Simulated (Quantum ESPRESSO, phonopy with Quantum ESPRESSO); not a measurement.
# Grüneisen parameters and expansion of BeS (F-43m), part 7 of 8

Aim: how the vibrations of BeS shift with volume, and the expansion that follows.

What experiment has found for this phase:
- heat capacity C_P per formula unit 34.2 J/mol/K and bulk modulus 105 GPa near room temperature (given in “High-Throughput Prediction of Finite-Temperature Properties using the Quasi-Harmonic Approximation”, 2016, arXiv:1603.06924)

Quantum ESPRESSO 7.5; DFT LDA, scalar-relativistic, plane waves, GBRV ultrasoft pseudopotentials.

So far. Step 13 (Ground state at this cell, V/V0 0.985): The run ends at a pressure of 1.58 GPa. Step 14 (Born charges and dielectric tensor): The Born charges sum to zero within 0.0052 e; the rest is removed before use. Acoustic frequencies in this log differ from zero by the error of the sum rule, which ph.x does not impose.

The database entry behind the starting cell differs from later determinations by our own check (0.1 to 0.3 % short, probably kX units), so it need not match the best structure at ambient conditions.

## (16) Lattice dynamics at this volume, V/V0 0.985

This step: DFT LDA, scalar-relativistic, plane waves, GBRV ultrasoft pseudopotentials (phonopy with Quantum ESPRESSO 4.10.0 / 7.5).

Run time: 2.1 min. Hardware: 8 threads of Arm Neoverse N1, shared host.

Phonopy, LO-TO term from ph.x's tensors. Phonon branches along the path, in cm⁻¹:

| point | branch 1 | branch 2 | branch 3 | branch 4 | branch 5 | branch 6 |
| --- | --- | --- | --- | --- | --- | --- |
| Γ | 0 | 0 | 0 | 607 | 607 | 691 |
| halfway | 154 | 154 | 268 | 584 | 584 | 690 |
| X | 228 | 228 | 383 | 557 | 557 | 685 |
| halfway | 224 | 250 | 376 | 560 | 563 | 675 |
| U | 211 | 288 | 359 | 569 | 578 | 651 |
| jump to K | 211 | 288 | 359 | 569 | 578 | 651 |
| halfway | 129 | 194 | 275 | 595 | 598 | 660 |
| Γ | 0 | 0 | 0 | 607 | 607 | 691 |
| halfway | 113 | 113 | 260 | 599 | 599 | 670 |
| L | 161 | 161 | 380 | 590 | 590 | 642 |
| halfway | 193 | 249 | 363 | 578 | 601 | 630 |
| W | 262 | 265 | 352 | 563 | 602 | 630 |
| halfway | 244 | 246 | 370 | 560 | 572 | 665 |
| X | 228 | 228 | 383 | 557 | 557 | 685 |

The phonon branches as a text plot (rows in cm⁻¹):

```
    677 |****************        ************                ****
    648 |                **   ***            ********      **
    619 |**                ***     ******            ******
    590 |  *****          ***********    ********************
    562 |       ***********                            **********
    533 |
    504 |
    475 |
    446 |
    418 |
    389 |          *****                         ****         ***
    360 |         *     ****                   **    *********
    331 |                   **
    302 |       **        **  **             **
    274 |     **        **  **  *           *          *****
    245 |             **      **                      *  *  ****
    216 |    *    *********      **        *         * **       *
    187 |       **         ***  *                   ***
    158 |     **              ** ****          ******
    130 |  ***                  *        **  **
    101 |                        ****      **
     72 | ***                      ***  ***
     43 | *                          *  *
     14 |*                            **
         Γ           X  U|K            Γ         L        W     X
```

No mode is imaginary beyond numerical noise along the path. The highest zone-centre mode (no LO–TO term) moved by +2.2 % for a volume change of -1.5 %.

The time given is that of the 2 pw.x runs on displaced cells behind this step.

## (17) Ground state at this cell, V/V0 1.03

A tight ground state at this cell gives the energy of this member; its pressure is the stress at this cutoff, which can carry an offset from the finite basis.

This step: DFT LDA, scalar-relativistic, plane waves, GBRV ultrasoft pseudopotentials (Quantum ESPRESSO 7.5).

System of this step: BeS. It takes space group F-43m (No. 216, cubic). The conventional cell has a = 4.844 Å, b = 4.844 Å, c = 4.844 Å, α = 90.00°, β = 90.00°, γ = 90.00°. Nearest to Be lie 4 S at 2.10 Å. Nearest to S lie 4 Be at 2.10 Å. Farther neighbours and most contacts between anions are not listed.

Input file scf.in:

```
 &control
    calculation='scf',
    prefix='x',
    outdir='./tmp',
    pseudo_dir='./pseudo',
    tprnfor=.true.,
    tstress=.true.,
 /
 &system
    ibrav=0,
    nat=2,
    ntyp=2,
    ecutwfc=45.0,
    ecutrho=270.0,
    occupations='fixed',
    nbnd=7,
 /
 &electrons
    conv_thr=1.0d-12,
    mixing_beta=0.7,
    electron_maxstep=100,
 /
ATOMIC_SPECIES
 Be      9.0122  Be.upf
 S      32.0600  S.upf
CELL_PARAMETERS angstrom
     0.000000000    2.422117814    2.422117814
     2.422117814    0.000000000    2.422117814
     2.422117814    2.422117814    0.000000000
ATOMIC_POSITIONS crystal
 Be     0.000000000   0.000000000   0.000000000
 S      0.250000000   0.250000000   0.250000000
K_POINTS automatic
 8 8 8 0 0 0
```

Command:

```sh
$ OMP_NUM_THREADS=1 mpirun -n 8 pw.x -nk 8 -in scf.in > scf.out
```

Output:

```text
[banner, memory and clock lines left out]
Program PWSCF v.7.5

     Message from routine setup:
     using ibrav=0 with symmetry is DISCOURAGED, use correct ibrav instead

     G-vector sticks info

     bravais-lattice index     =            0
     lattice parameter (alat)  =       6.4731  a.u.
     unit-cell volume          =     191.7840 (a.u.)^3
     number of atoms/cell      =            2
     number of atomic types    =            2
     number of electrons       =        10.00
[...]
atom    2 type  2   force =     0.00000000   -0.00000000   -0.00000000

     Total force =     0.000000     Total SCF correction =     0.000000

     Computing stress (Cartesian axis) and pressure

          total   stress  (Ry/bohr**3)                   (kbar)     P=      -28.64
  -0.00019467  -0.00000000   0.00000000          -28.64       -0.00        0.00
  -0.00000000  -0.00019467   0.00000000           -0.00      -28.64        0.00
   0.00000000   0.00000000  -0.00019467            0.00        0.00      -28.64

     XML data file, charge density, pseudopotentials, collected wavefunctions
[key lines of the parts left out:]
!    total energy              =     -52.24950839 Ry
convergence has been achieved in  10 iterations
```

The job ended after 3.1 s (8 MPI ranks).

The run ends at a pressure of -2.86 GPa.

## (18) Zone-centre response

In a polar crystal the Born charges and ε∞ give the long-range dipole term that a finite supercell misses. They are those of this k-mesh and were not tested on a denser one; where the gap is small they converge slowly, and the LO modes with them.

Input file ph.in:

```
phonons
 &inputph
    prefix='x',
    outdir='./tmp',
    fildyn='x.dyn',
    tr2_ph=1.0d-18,
    epsil=.true.,
 /
0.000000000 0.000000000 0.000000000
```

scf.in is that of step 17.

Command:

```sh
$ OMP_NUM_THREADS=1 mpirun -n 8 ph.x -nk 8 -in ph.in > ph.out
```

Output:

```text
[banner, memory and clock lines left out]
Program PHONON v.7.5

     ./tmp/x.save/

     IMPORTANT: XC functional enforced from input :
     Exchange-correlation= PZ
                           (   1   1   0   0   0   0   0)
     Any further DFT definition will be discarded
     Please, verify this is what you really want

     G-vector sticks info

     Reading collected, re-writing distributed wavefunctions in ./tmp/

     Number and degeneracy of irreps per q-point
       N         xq(1)         xq(2)         xq(3)   N irreps
[...]
freq (    1) =      -0.369370 [THz] =     -12.320857 [cm-1]
     freq (    2) =      -0.369370 [THz] =     -12.320857 [cm-1]
     freq (    3) =      -0.369370 [THz] =     -12.320857 [cm-1]
     freq (    4) =      17.043109 [THz] =     568.496912 [cm-1]
     freq (    5) =      17.043109 [THz] =     568.496912 [cm-1]
     freq (    6) =      17.043109 [THz] =     568.496912 [cm-1]
 **************************************************************************

     Mode symmetry, T_d (-43m)  point group:

     freq (   1-   3) =        -12.3  [cm-1]   --> T_2  G_15 P_4   I+R
     freq (   4-   6) =        568.5  [cm-1]   --> T_2  G_15 P_4   I+R
```

Wall time 37 s (8 MPI ranks); 4.9 min of CPU time.

ε∞:

```
5.41 0.00 0.00
0.00 5.41 0.00
0.00 0.00 5.41
```

The Born charges sum to zero within 0.0062 e; the rest is removed before use. Acoustic frequencies in this log differ from zero by the error of the sum rule, which ph.x does not impose.

## (19) Forces on a displaced cell

One atom (for the harmonic constants) or a pair of atoms (for the cubic ones) is moved by a few hundredths of an ångström; the forces on all atoms give a column of force constants. The threshold is tight because the forces are small.

System of this step: BeS. It takes space group Cm (No. 8, monoclinic). Conventional cell: a = 11.866 Å, b = 6.851 Å, c = 6.851 Å, α = 90.00°, β = 125.26°, γ = 90.00°. Nearest to Be lie 4 S at 2.08 to 2.11 Å. Nearest to Be lie 4 S at 2.10 Å. Be has 4 S at 2.10 Å nearest. Nearest to Be lie 4 S at 2.10 Å. Farther neighbours and most contacts between anions are not listed.

Input file disp-00001.in:

```
 &control
    calculation='scf',
    prefix='x',
    outdir='./tmp',
    pseudo_dir='./pseudo',
    tprnfor=.true.,
    disk_io='none',
 /
 &system
    ibrav=0,
    nat=16,
    ntyp=2,
    ecutwfc=45.0,
    ecutrho=270.0,
    occupations='fixed',
    nbnd=42,
 /
 &electrons
    conv_thr=1.0d-11,
    mixing_beta=0.7,
    electron_maxstep=100,
 /
ATOMIC_SPECIES
 Be      9.0122  Be.upf
 S      32.0600  S.upf
CELL_PARAMETERS angstrom
     0.000000000    4.844235629    4.844235629
     4.844235629    0.000000000    4.844235629
     4.844235629    4.844235629    0.000000000
ATOMIC_POSITIONS crystal
 Be     0.002919374   0.000000000   0.000000000
 Be     0.500000000   0.000000000   0.000000000
 Be     0.000000000   0.500000000   0.000000000
 Be     0.500000000   0.500000000   0.000000000
 Be     0.000000000   0.000000000   0.500000000
 Be     0.500000000   0.000000000   0.500000000
 Be     0.000000000   0.500000000   0.500000000
 Be     0.500000000   0.500000000   0.500000000
 S      0.125000000   0.125000000   0.125000000
 S      0.625000000   0.125000000   0.125000000
 S      0.125000000   0.625000000   0.125000000
 S      0.625000000   0.625000000   0.125000000
 S      0.125000000   0.125000000   0.625000000
 S      0.625000000   0.125000000   0.625000000
 S      0.125000000   0.625000000   0.625000000
 S      0.625000000   0.625000000   0.625000000
K_POINTS automatic
 3 3 3 0 0 0
```

Command:

```sh
$ OMP_NUM_THREADS=1 mpirun -n 4 pw.x -nk 4 -in disp-00001.in > disp-00001.out
```

Output:

```text
[banner, memory and clock lines left out]
Program PWSCF v.7.5

     Message from routine setup:
     using ibrav=0 with symmetry is DISCOURAGED, use correct ibrav instead

     G-vector sticks info

     bravais-lattice index     =            0
     lattice parameter (alat)  =      12.9461  a.u.
     unit-cell volume          =    1534.2721 (a.u.)^3
     number of atoms/cell      =           16
     number of atomic types    =            2
     number of electrons       =        80.00
[...]
atom    1 type  1   force =    -0.00022004   -0.00521276   -0.00521276
     atom    2 type  1   force =     0.00000349    0.00078156    0.00078156
     atom    3 type  1   force =     0.00037590   -0.00054088    0.00040775
[...]
atom   15 type  2   force =    -0.00001853   -0.00000802   -0.00000802
     atom   16 type  2   force =     0.00001805   -0.00000799   -0.00000799

     Total force =     0.008765     Total SCF correction =     0.000001
     Message from routine punch:
     Nothing written, as per user request (disk_io='none')
[key lines of the parts left out:]
!    total energy              =    -417.99420311 Ry
convergence has been achieved in  18 iterations
```

Wall time 2 min (4 MPI ranks).

## (20) Lattice dynamics at this volume, V/V0 1.03

This step: DFT LDA, scalar-relativistic, plane waves, GBRV ultrasoft pseudopotentials (phonopy with Quantum ESPRESSO 4.10.0 / 7.5).

The job ended after 2.2 min (8 threads).

Phonopy, LO-TO term from ph.x's tensors. The phonon branches at the labelled points (cm⁻¹):

| point | branch 1 | branch 2 | branch 3 | branch 4 | branch 5 | branch 6 |
| --- | --- | --- | --- | --- | --- | --- |
| Γ | 0 | 0 | 0 | 569 | 569 | 662 |
| halfway | 155 | 155 | 256 | 543 | 543 | 660 |
| X | 231 | 231 | 365 | 513 | 513 | 656 |
| halfway | 226 | 251 | 358 | 516 | 520 | 645 |
| U | 214 | 287 | 341 | 526 | 539 | 617 |
| jump to K | 214 | 287 | 341 | 526 | 539 | 617 |
| halfway | 131 | 192 | 264 | 556 | 559 | 629 |
| Γ | 0 | 0 | 0 | 569 | 569 | 662 |
| halfway | 114 | 114 | 249 | 560 | 560 | 640 |
| L | 163 | 163 | 364 | 550 | 550 | 611 |
| halfway | 195 | 246 | 348 | 536 | 565 | 594 |
| W | 261 | 265 | 335 | 518 | 570 | 592 |
| halfway | 246 | 247 | 352 | 516 | 531 | 634 |
| X | 231 | 231 | 365 | 513 | 513 | 656 |

The phonon branches as a text plot (rows in cm⁻¹):

```
    648 |****************        ************                 ***
    621 |                **   ***            *******        **
    593 |                  ***                      ********
    565 |*****             *********************    ********
    538 |     ****       *****                  ********    **
    510 |         ********                              *********
    483 |
    455 |
    427 |
    400 |
    372 |            **                          ****          **
    345 |         ***  ****                    **    **********
    317 |                  ***
    290 |       **       ***  **             **         *
    262 |     **       **   **  *           *          * ****
    234 |          ******     **                      * **   ****
    207 |    *    *      ***     **        *         ***
    179 |       **          **  *                 ****
    152 |     **              ** ****          *****
    124 |  ***                  *        ** ***
     97 |                        ****      *
     69 | ***                      ***  ***
     41 | *                          *  *
     14 |*                            **
         Γ           X  U|K            Γ         L        W     X
```

No mode is imaginary beyond numerical noise along the path. The highest zone-centre mode (no LO–TO term) moved by -4.2 % for a volume change of +3.0 %.

The time given is that of the 2 pw.x runs on displaced cells behind this step.

## (21) Self-consistent run, V/V0 0.97

A tight ground state at this cell gives the energy of this member; its pressure is the stress at this cutoff, which can carry an offset from the finite basis.

This step: DFT LDA, scalar-relativistic, plane waves, GBRV ultrasoft pseudopotentials (Quantum ESPRESSO 7.5).

System of this step: BeS. The structure is cubic, space group F-43m (No. 216). The conventional cell has a = 4.748 Å, b = 4.748 Å, c = 4.748 Å, α = 90.00°, β = 90.00°, γ = 90.00°. Nearest to Be lie 4 S at 2.06 Å. Nearest to S lie 4 Be at 2.06 Å. Farther neighbours and most contacts between anions are not listed.

scf.in, as its differences from that of step 18:

```diff
@@ -26,5 +26,5 @@
 CELL_PARAMETERS angstrom
-     0.000000000    2.422117814    2.422117814
-     2.422117814    0.000000000    2.422117814
-     2.422117814    2.422117814    0.000000000
+     0.000000000    2.374142416    2.374142416
+     2.374142416    0.000000000    2.374142416
+     2.374142416    2.374142416    0.000000000
 ATOMIC_POSITIONS crystal
```

Command:

```sh
$ OMP_NUM_THREADS=1 mpirun -n 8 pw.x -nk 8 -in scf.in > scf.out
```

Output:

```text
[banner, memory and clock lines left out]
Program PWSCF v.7.5

     Message from routine setup:
     using ibrav=0 with symmetry is DISCOURAGED, use correct ibrav instead

     G-vector sticks info

     bravais-lattice index     =            0
     lattice parameter (alat)  =       6.3448  a.u.
     unit-cell volume          =     180.6121 (a.u.)^3
     number of atoms/cell      =            2
     number of atomic types    =            2
     number of electrons       =        10.00
[...]
atom    2 type  2   force =    -0.00000000    0.00000000   -0.00000000

     Total force =     0.000000     Total SCF correction =     0.000000

     Computing stress (Cartesian axis) and pressure

          total   stress  (Ry/bohr**3)                   (kbar)     P=       32.82
   0.00022312  -0.00000000   0.00000000           32.82       -0.00        0.00
  -0.00000000   0.00022312   0.00000000           -0.00       32.82        0.00
   0.00000000   0.00000000   0.00022312            0.00        0.00       32.82

     XML data file, charge density, pseudopotentials, collected wavefunctions
[key lines of the parts left out:]
!    total energy              =     -52.24943155 Ry
convergence has been achieved in  10 iterations
```

It took 3 s on 8 MPI ranks; 24 s of CPU time.

The run ends at a pressure of 3.28 GPa.

## (22) Born charges and dielectric tensor

In a polar crystal the Born charges and ε∞ give the long-range dipole term that a finite supercell misses. They are those of this k-mesh and were not tested on a denser one; where the gap is small they converge slowly, and the LO modes with them.

ph.in is that of step 18.

scf.in is that of step 21.

Command:

```sh
$ OMP_NUM_THREADS=1 mpirun -n 8 ph.x -nk 8 -in ph.in > ph.out
```

Output:

```text
[banner, memory and clock lines left out]
Program PHONON v.7.5

     ./tmp/x.save/

     IMPORTANT: XC functional enforced from input :
     Exchange-correlation= PZ
                           (   1   1   0   0   0   0   0)
     Any further DFT definition will be discarded
     Please, verify this is what you really want

     G-vector sticks info

     Reading collected, re-writing distributed wavefunctions in ./tmp/

     Number and degeneracy of irreps per q-point
       N         xq(1)         xq(2)         xq(3)   N irreps
[...]
freq (    1) =       0.258840 [THz] =       8.633973 [cm-1]
     freq (    2) =       0.258840 [THz] =       8.633973 [cm-1]
     freq (    3) =       0.258840 [THz] =       8.633973 [cm-1]
     freq (    4) =      18.583307 [THz] =     619.872401 [cm-1]
     freq (    5) =      18.583307 [THz] =     619.872401 [cm-1]
     freq (    6) =      18.583307 [THz] =     619.872401 [cm-1]
 **************************************************************************

     Mode symmetry, T_d (-43m)  point group:

     freq (   1-   3) =          8.6  [cm-1]   --> T_2  G_15 P_4   I+R
     freq (   4-   6) =        619.9  [cm-1]   --> T_2  G_15 P_4   I+R
```

Wall time 35 s (8 MPI ranks).

The Born charges sum to zero within 0.0050 e; the rest is removed before use. Acoustic frequencies in this log differ from zero by the error of the sum rule, which ph.x does not impose.

## (23) A displaced supercell

One atom (for the harmonic constants) or a pair of atoms (for the cubic ones) is moved by a few hundredths of an ångström; the forces on all atoms give a column of force constants. The threshold is tight because the forces are small.

System of this step: BeS. It takes space group Cm (No. 8, monoclinic). The conventional cell has a = 11.631 Å, b = 6.715 Å, c = 6.715 Å, α = 90.00°, β = 125.26°, γ = 90.00°. Nearest to Be lie 4 S at 2.04 to 2.07 Å. Be has 4 S at 2.06 Å nearest. Nearest to Be lie 4 S at 2.06 Å. Nearest to Be lie 4 S at 2.06 Å. Farther neighbours and most contacts between anions are not listed.

disp-00001.in, as its differences from that of step 19:

```diff
@@ -26,7 +26,7 @@
 CELL_PARAMETERS angstrom
-     0.000000000    4.844235629    4.844235629
-     4.844235629    0.000000000    4.844235629
-     4.844235629    4.844235629    0.000000000
+     0.000000000    4.748284831    4.748284831
+     4.748284831    0.000000000    4.748284831
+     4.748284831    4.748284831    0.000000000
 ATOMIC_POSITIONS crystal
- Be     0.002919374   0.000000000   0.000000000
+ Be     0.002978367   0.000000000   0.000000000
  Be     0.500000000   0.000000000   0.000000000
```

Command:

```sh
$ OMP_NUM_THREADS=1 mpirun -n 4 pw.x -nk 4 -in disp-00001.in > disp-00001.out
```

Output:

```text
[banner, memory and clock lines left out]
Program PWSCF v.7.5

     Message from routine setup:
     using ibrav=0 with symmetry is DISCOURAGED, use correct ibrav instead

     G-vector sticks info

     bravais-lattice index     =            0
     lattice parameter (alat)  =      12.6897  a.u.
     unit-cell volume          =    1444.8970 (a.u.)^3
     number of atoms/cell      =           16
     number of atomic types    =            2
     number of electrons       =        80.00
[...]
atom    1 type  1   force =    -0.00026512   -0.00611647   -0.00611647
     atom    2 type  1   force =     0.00000332    0.00080123    0.00080123
     atom    3 type  1   force =     0.00038224   -0.00054550    0.00042110
[...]
atom   15 type  2   force =    -0.00001938   -0.00001016   -0.00001016
     atom   16 type  2   force =     0.00001875   -0.00000992   -0.00000992

     Total force =     0.010416     Total SCF correction =     0.000001
     Message from routine punch:
     Nothing written, as per user request (disk_io='none')
[key lines of the parts left out:]
!    total energy              =    -417.99329696 Ry
convergence has been achieved in  16 iterations
```

It took 1.9 min on 4 MPI ranks; 7.6 min of CPU time.

[end of part 7 of 8]

[Logs are printed without paths, hosts, clocks, repeated set-up lines and the standing remarks that a program may print on its own settings, such as how far it seeks lower states.]

[Hosts, paths, dates, database ids (printed as entryN), source tags and the programs' standing remarks are cut or masked in the printed files.]

[A step with changed settings may run another functional than the one named; its input shows which.]

[Of the runs on displaced cells, only some may be shown.]
